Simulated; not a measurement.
# Charge state +2 of V_O in ThSiO4 (I4_1/amd), part 2 of 2

How does the lattice of ThSiO4 (I4_1/amd) respond to V_O at charge +2, and which states lie at the filling edge? The model is a cell of 96 host atoms with 1 O taken out.

Plane-wave PAW DFT, PBEsol; relaxation and single points of a defect supercell at fixed charge in a uniform background.

So far. Step 2 (Relaxation, PBEsol): After 100 cycles the residual stands at 0.12, against 7.5 at cycle 51 and a least value of 0.021. The cap of 100 cycles in the input ended the loop. Step 3 (Relaxation): Among the atoms that came to bonding distance: Si87–O10 1.75 Å (from 3.49).

### Step 4. Levels and charges at this geometry

Level of this step: plane-wave PAW DFT, PBEsol; single point of a supercell at fixed charge in a uniform background; PAW set soft_1.

The energy is taken again at one point at (¼, ¼, ¼), on the same structure. This run also reports how far each state near the gap is spread.

The sampling is now one point at (¼, ¼, ¼).

qp2.semi/input.yaml

```yaml
crystal:
  checkpoint: "../qp2.relax_smeared.run"
  host: checkpoint
total_charge: 2
basis:
  ecutwfc: 420
  xc_grid: 2
hamiltonian:
  xc: pbesol
  pseudopotentials: { kind: paw, paw: { folder: soft_1 }, xc_functional: pbe }
kpoints:
  mp_grid: { grid: [1, 1, 1], shift: [0.25, 0.25, 0.25] }
scf:
  occupations: { method: fermi_dirac, width: 0.01 }
  max_iter: 100
output:
  forces: true
  charged_corrections:
    epsilon: [3.7, 3.7, 3.93]
    static_epsilon: [13.49, 13.49, 12.0]
    defect_position: [0.583469, 0.672088, 0.588619]
  eigenvalues: true
  eigenstates: { localisation: true }
  populations: true
checkpoint:
  read: "../qp2.relax_smeared.run"
  write: "../qp2.semi.run"
  compress: false
  write_wavefunctions: false
  write_every: 100000
```

On the command line:

```sh
$ dft run input.yaml --threads 4 --pin off --max-ram 17899MiB --backend cpu --events-out ev --progress --plain --runs-dir out
```

Numbers of over 12 decimals in the logs are rounded to 6 here.

Output:

```text
[...]
crystal.checkpoint: the structure is that of <dir>, a `relax` run, at its step 14: its result, under pbesol at a charge of 2 e; 95 atoms read, 0 with a starting moment; crystal.structure_sha256 for this input is
Th: projections on atomic orbitals take those of the free atom [Xe 4f14 5d10] 5f0 6s2 6p6 6d2 7s2, of charge +0.00 (hamiltonian.pseudopotentials.projection_atoms); [...]
[...]
Crystal: 95 atoms, lattice volume = 1281.617 Å³
Basis set: ecut = 420 eV, 25017 PW (Γ), exchange–correlation on 160×160×160 points (8 copies of the dense FFT grid, shifted against one another)
Bands: 411, of which v1, the nominal top of the filled ones, is band 316 counted from 1 (315 counted from 0)
Symmetry: 1 space group operations
[...]
k-points: 1
[...]
Stability of the state it starts from, as read at its close in the unpolarized treatment: not read negative (Ritz values of 1 − χ₀K, real part plus size of imaginary part, from 1.1 to 1.3, by its mixing steps under no symmetry)
[...]
iter 1 solved again at ethr=2.32e-7 eV; its pass at ethr=3.10e-3 eV (dr2=1.46e-3 eV) is discarded
[...]
SCF iter   6: F=-254444.901698 eV  HF=-254444.901698 eV  |F-HF|=5.88e-8  |Δ(HF+E_count)|=   2.42e-7  Δρ=2.53e-6  dr2=9.40e-8  ethr=1.58e-11  ⟨swp⟩=8.0  Hψ=1901  notcnv=0
SCF 1 converged in 6 iterations: F = -254444.901698 eV  dr2 = 9.40e-8
[...]
SCF converged after 6 iterations
Free energy (F): -254444.901698 eV
[...]
Internal energy: -254444.901698 eV  (E = F + TS)
E sigma→0 (E₀):  -254444.901698 eV
Fermi energy:    9.561580 eV
[...]
--- Forces (eV/Å), atoms counted from 1 ---
  atom   1  Th     0.00104169     0.00001778    -0.00379848
  atom   2  Th    -0.00738435     0.00745769     0.00220372
  [... 6 atoms left out ...]
  atom   9  O      0.01515728    -0.01552451    -0.01397605
  [... 32 atoms left out ...]
  atom  42  O      0.00486183    -0.00570793     0.00861706
  [... 13 atoms left out ...]
  atom  56  O     -0.01577029    -0.00078566     0.00826266
  [... 15 atoms left out ...]
  atom  72  O      0.01495882     0.01454357    -0.01194223
  [... 6 atoms left out ...]
  atom  79  O     -0.00762651    -0.00755382     0.02477537
  [... 5 atoms left out ...]
  atom  85  Th     0.00953799    -0.00023630     0.00333562
  atom  86  Th    -0.03297671    -0.00004418     0.00939981
  atom  87  Si    -0.00587437     0.00453215     0.02265939
  [... 1 atom left out ...]
  atom  89  O     -0.00779368     0.00761515     0.02420752
  [... 4 atoms left out ...]
  atom  94  O      0.00910094    -0.00030431    -0.01470864
  [... 1 atom left out ...]
  max |Σ_I F_I| component: 2.62e-4 eV/Å
[...]
F Makov-Payne    = n/a  (the rows are of the electrons' constant alone; dft place-levels tells what screens the charge)
[...]
--- Band table (eV) ---
[...]
--- Löwdin populations: 95 sites ---
  site symbol       q [e]
     0     Th     10.7853
     1     Th     10.7873
  [... 6 atoms left out ...]
     8      O      6.6192
  [... 32 atoms left out ...]
    41      O      6.6099
  [... 13 atoms left out ...]
    55      O      6.6354
  [... 15 atoms left out ...]
    71      O      6.6192
  [... 6 atoms left out ...]
    78      O      6.6175
  [... 5 atoms left out ...]
    84     Th     10.7467
    85     Th     10.7622
    86     Si      2.4285
  [... 1 atom left out ...]
    88      O      6.6174
  [... 4 atoms left out ...]
    93      O      6.6232
  [... 1 atom left out ...]
  spilling = 0.007219 (of n_electrons = 632.000000)
```

The job ended after 60 s (4 threads of Arm Neoverse V1, shared host; peak memory 2.8 GiB; 3.8 min of CPU time).

Under PBEsol at one point at (¼, ¼, ¼) the largest force component on this structure is 0.03 eV/Å.

States next to the filling edge at the first k-point, on the run's own zero (eigenstates.tsv). The participation number counts the atoms that a state is spread over, of 95; bands count from 0.

```tsv
spin	band	energy (eV)	occupation	participation	largest share on	share
both	310	7.251	2.00	33.5	O5	0.05
both	311	7.255	2.00	34.3	O71	0.06
both	312	7.330	2.00	42.6	O8	0.04
both	313	7.347	2.00	44.5	O80	0.04
both	314	7.362	2.00	45.0	O43	0.04
both	315	7.369	2.00	32.1	O9	0.08
both	316	11.749	0.00	5.2	Th86	0.34
both	317	12.359	0.00	5.3	Th13	0.38
both	318	12.583	0.00	4.5	Th85	0.44
both	319	12.611	0.00	11.2	Th86	0.15
both	320	12.620	0.00	7.5	Th85	0.25
```

Under PBEsol at one point at (¼, ¼, ¼), the highest filled state is spread over 32 of 95 atoms, and the lowest empty one, 4.38 eV above it, is spread over 5 of 95 atoms.

Löwdin populations of the atoms near the centre, and their excess over far atoms of the same element, which can also hold differences between inequivalent host sites (the log counts sites from 0):

```tsv
atom	distance from the centre (Å)	electrons	excess
Th86	2.47	10.762	-0.016
Th85	2.53	10.747	-0.032
O56	2.62	6.635	0.029
O94	2.71	6.623	0.017
Si87	2.72	2.429	0.017
O9	2.82	6.619	0.013
O72	2.82	6.619	0.013
O79	2.97	6.617	0.011
```

### Step 5. A variation

The same structure is run with another model, to see what that does to the forces and levels; the change is named below.

qp2.relax.try0/input.yaml

```yaml
crystal:
  lattice:
    - [-7.13032944, 7.13032944, 6.30200756]
    - [7.13032944, -7.13032944, 6.30200756]
    - [7.13032944, 7.13032944, -6.30200756]
  atoms:
    - { symbol: Th, position: [0.25074, 0.251788, -0.000376] }
    - { symbol: Th, position: [0.125022, 0.376078, 0.251787] }
[... 6 atom lines left out ...]
    - { symbol: O, position: [0.323017, 0.409826, 0.408416] }
[... 32 atom lines left out ...]
    - { symbol: O, position: [0.373844, 0.708003, 0.659925] }
[... 13 atom lines left out ...]
    - { symbol: O, position: [0.576453, 0.481062, 0.404852] }
[... 15 atom lines left out ...]
    - { symbol: O, position: [0.501569, 0.409815, 0.586997] }
[... 6 atom lines left out ...]
    - { symbol: O, position: [0.547618, 0.708303, 0.346267] }
[... 5 atom lines left out ...]
    - { symbol: Th, position: [0.752079, 0.74364, 0.491772] }
    - { symbol: Th, position: [0.625945, 0.883626, 0.757896] }
    - { symbol: Si, position: [0.453612, 0.390283, 0.436851] }
[... 1 atom line left out ...]
    - { symbol: O, position: [0.862274, 0.708312, 0.660889] }
    - { symbol: O, position: [0.5483, 0.708068, 0.834419] }
[... 3 atom lines left out ...]
    - { symbol: O, position: [0.78399, 0.940828, 0.65707] }
    - { symbol: O, position: [0.506093, 0.918965, 0.590639] }
  host:
    repeats: [2, 2, 2]
    atoms:
      - { symbol: Th, position: [0.5, 0.5, 0.0] }
      - { symbol: Th, position: [0.25, 0.75, 0.5] }
      # ... 10 more atoms of the perfect host
total_charge: 2
basis:
  ecutwfc: 420
  xc_grid: 2
hamiltonian:
  xc: pbesol
  hubbard: { sites: [{ species: Th, l: f, u_eff: 3.0 }], double_counting: amf }
  pseudopotentials: { kind: paw, paw: { folder: soft_1 }, xc_functional: pbe }
kpoints:
  mp_grid: { grid: [1, 1, 1], shift: [0.0, 0.0, 0.0] }
scf:
  occupations: { method: fermi_dirac, width: 0.01 }
  max_iter: 100
output:
  forces: true
  charged_corrections:
    epsilon: [3.7, 3.7, 3.93]
    static_epsilon: [13.49, 13.49, 12.0]
    defect_position: [0.583469, 0.672088, 0.588619]
  eigenvalues: true
```

Output:

```text
[...]
Si: projections on atomic orbitals take those of the free atom [Ne] 3s2 3p2, of charge +0.00 (hamiltonian.pseudopotentials.projection_atoms); the dataset's partial waves leave at most 4.7e-8 of an orbital's norm unspanned inside its sphere
O: projections on atomic orbitals take those of the free atom [He] 2s2 2p4, of charge +0.00 (hamiltonian.pseudopotentials.projection_atoms); the dataset's partial waves leave at most 1.9e-8 of an orbital's norm unspanned inside its sphere
[...]
Crystal: 95 atoms, lattice volume = 1281.617 Å³
Basis set: ecut = 420 eV, 25017 PW (Γ), exchange–correlation on 160×160×160 points (8 copies of the dense FFT grid, shifted against one another)
Bands: 411, of which v1, the nominal top of the filled ones, is band 316 counted from 1 (315 counted from 0)
Symmetry: 1 space group operations
[...]
k-points: 1
[...]
SCF iter   1: F=—  HF=-254472.756351 eV  |F-HF|=—  |Δ(HF+E_count)|=         —  Δρ=6.92e-2  dr2=9.82e1  ethr=3.10e-3  ⟨swp⟩=6.0  Hψ=1687  notcnv=0  defer=4
[...]
SCF iter  13: F=-254444.673319 eV  HF=-254444.673319 eV  |F-HF|=1.31e-9  |Δ(HF+E_count)|=   2.14e-8  Δρ=1.31e-6  dr2=1.77e-8  ethr=1.58e-11  ⟨swp⟩=3.0  Hψ=1501  notcnv=0
SCF 1 converged in 13 iterations: F = -254444.673319 eV  dr2 = 1.77e-8
[...]
SCF converged after 13 iterations
Free energy (F): -254444.673319 eV
[...]
Internal energy: -254444.673319 eV  (E = F + TS)
E sigma→0 (E₀):  -254444.673319 eV
Fermi energy:    9.696665 eV
[...]
DFT+U double counting: amf (around mean field; hamiltonian.hubbard.double_counting)
--- Forces (eV/Å), atoms counted from 1 ---
  atom   1  Th    -0.00047165     0.00236601    -0.00047901
  atom   2  Th    -0.00325667     0.00877226     0.00300150
  [... 6 atoms left out ...]
  atom   9  O      0.00034393    -0.01033297    -0.00426852
  [... 32 atoms left out ...]
  atom  42  O      0.00110923     0.00011626    -0.00400933
  [... 13 atoms left out ...]
  atom  56  O     -0.00557815    -0.00079326    -0.00990224
  [... 15 atoms left out ...]
  atom  72  O      0.00044080     0.00974443    -0.00241206
  [... 6 atoms left out ...]
  atom  79  O     -0.00065579    -0.00926707     0.00067964
  [... 5 atoms left out ...]
  atom  85  Th    -0.00382883    -0.00011761     0.01206016
  atom  86  Th     0.00815876    -0.00017615     0.02063967
  atom  87  Si    -0.00897278     0.00414995     0.01311058
  [... 1 atom left out ...]
  atom  89  O     -0.00087428     0.00949848     0.00001314
  [... 4 atoms left out ...]
  atom  94  O     -0.00054084    -0.00029134    -0.00697547
  [... 1 atom left out ...]
  max |Σ_I F_I| component: 1.11e-5 eV/Å
[...]
--- Band table (eV) ---
[...]
Occupation matrices written to <dir>
```

Wall time 32 s (4 threads); peak memory 1.9 GiB.

The change under test: hamiltonian.hubbard and kpoints.mp_grid.shift = [0.0, 0.0, 0.0]. Keys that steer the run, such as step limits, occupations and the start, can differ too, as the input shows.

With another functional, other potentials or another cell content the total energies don't compare. The largest force component is 0.021 eV/Å.

From the caveats of place-levels on the PBEsol run of this state at one point at (¼, ¼, ¼), each cut to its opening words:

- charge +2: how wide its charge is, is not read beside other atoms or cores, and a band state would take no correction
- charge +2: its alignment with the host at atomic sites is doubtful: the mean over the far sites moves by +0.1503 eV from their farther parts to their nearer, more than [...]
- charge +2: its displacements don't fall off away from the defect: farther atoms stand 0.049 Å off the host's places

### Step 6. What came out

```
charge                                                                 : +2
total moment                                                           : none, the run has no spin polarisation
energy gained in the first finished relaxation of this state as set up : 5.57 eV, from the randomly displaced start
largest displacement from the ideal sites                              : 1.07 Å
atoms nearest to the centre                                            : Th 2.47, Th 2.53, O 2.62, O 2.71, Si 2.72, O 2.82, O 2.82 Å
correction by place-levels, image charge and alignment (PBEsol)        : 0.27 eV
highest filled state at the first k-point                              : spread over 32 of 95 atoms
lowest empty state at the first k-point                                : 4.38 eV above it, spread over 5 of 95 atoms
```

In words: At charge +2 the cell relaxes by 5.57 eV from its start (a figure that depends in part on that start) in its first finished relaxation; after the last one (PBEsol) atoms stand up to 1.07 Å from the ideal sites; at the first k-point the highest filled state is spread over 32 of 95 atoms and the lowest empty one lies 4.38 eV above it. place-levels (PBEsol) holds charge +2 at 0 μB, and puts (+2/+1) at 2.63 eV (no change of the lowest state) above the valence top, with a gap of 4.99 eV. The energy fell by 5.570 eV from the randomly displaced start; against the sites as typed, Si87 ends farthest off, by 1.07 Å, once the mean shift is taken out. Fixed occupations did not converge here, and a width of 0.01 eV did. Keep in mind: one k-point off the zone centre stands for the whole zone; PBEsol makes the gap too small and tends to spread out bound carriers; spin–orbit coupling, which can matter with heavy atoms, is left out.

[Logs are printed without paths, hosts, clocks, repeated set-up lines and the standing remarks that a program may print on its own settings, such as how far it seeks lower states.]

[Hosts, paths, dates, database ids (printed as entryN), source tags and the programs' standing remarks are cut or masked in the printed files.]

[A defect's name tells the site on which it was built; relaxed atoms can leave that site.]

[For some hosts the program warned that the k-mesh of the response run may be too coarse for force constants and the static dielectric constant; such warnings are not shown here.]
